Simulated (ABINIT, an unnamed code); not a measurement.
In doubt: a PseudoDojo file used here is known to give poor structures and forces, which bears on pressures, cells, forces and phonons.

Two runs on Cu2WS4 (P-42m).

```xyz
7
Lattice="5.4140 0.0000 0.0000 0.0000 5.4140 0.0000 0.0000 0.0000 5.4839" Properties=species:S:1:pos:R:3 pbc="T T T"
Cu    0.0000    2.7070    0.0000
Cu    2.7070    0.0000    0.0000
W     0.0000    0.0000    0.0000
S     1.2894    4.1246    1.2898
S     4.1246    4.1246    4.1942
S     1.2894    1.2894    4.1942
S     4.1246    1.2894    1.2898
```

The cell and positions are those that the Materials Project relaxed with its own functionals (PBE, PBE+U or r2SCAN), kept fixed. Spin-orbit coupling is left out unless a run names it.

The first (ABINIT, G0W0 on LDA, norm-conserving files, 2×2×2 mesh, 172 bands, screening to 141.5 eV, Godby-Needs plasmon pole) moved the gap on the mesh from 1.37 eV to 2.72 eV.

**Question.** What gap does the second give (unnamed code, G0W0 on LDA, norm-conserving files, 2×2×2 mesh, 172 bands, screening to 141.5 eV, Godby-Needs plasmon pole)?

2.69 eV, that is −0.03 eV from the first. The unnamed code solves the quasiparticle equation, where the first program linearises it; linearised, the unnamed code gives 2.695 eV. The starting gaps are 1.373 eV and 1.365 eV, so the corrections differ by −0.019 eV. No run here separates the causes.

In the G0W0 run levels were corrected at 3 k points alone, so a gap called «on the mesh» is the least over those, and an edge elsewhere would be missed.

The 2×2×2 mesh is coarse for this cell (its supercell is 11 Å along the shortest edge). The RPA ε∞ on it, from the LDA start, is 3.95 and 6.70; such meshes misread the long-range screening, most where the gap is narrow.

Wall times in the study that this comes from, which may hold more runs than are used here (LDA, Cu2WS4, 7 atoms), on shared hosts:

| program | run | k-mesh | cutoff | bands | empty bands | screening cutoff | frequencies | hardware | wall time |
| --- | --- | --- | --- | --- | --- | --- | --- | --- | --- |
| unnamed code | G0W0 | 2×2×2 | 1034 eV | – | 134 | 141.5 eV | plasmon pole | 4 threads of Intel Xeon 6975P-C (Granite Rapids) | 14 s |

Each time is that of one step. Some steps read the files of earlier runs, which need not all be listed here.

[Paths, hosts, dates, memory and timing lines, banners, echoed tables and standing remarks are left out of the program output.]

[Logs are printed without paths, hosts, clocks, repeated set-up lines and the standing remarks that a program may print on its own settings, such as how far it seeks lower states.]

[Runs of the session that timed out or met a known fault of the program may be left out.]

[Hosts, paths, dates, database ids (printed as entryN), source tags and the programs' standing remarks are cut or masked in the printed files.]

[G0W0 gaps are taken among the corrected bands and points alone; a level outside them can change the order at an edge.]

[Where the unnamed code stands beside ABINIT at settings called matched, ABINIT's density can come from a denser mesh and the files from another edition; pairs whose starting gaps differed by over 0.03 eV were left out, so agreement reads better than it is.]
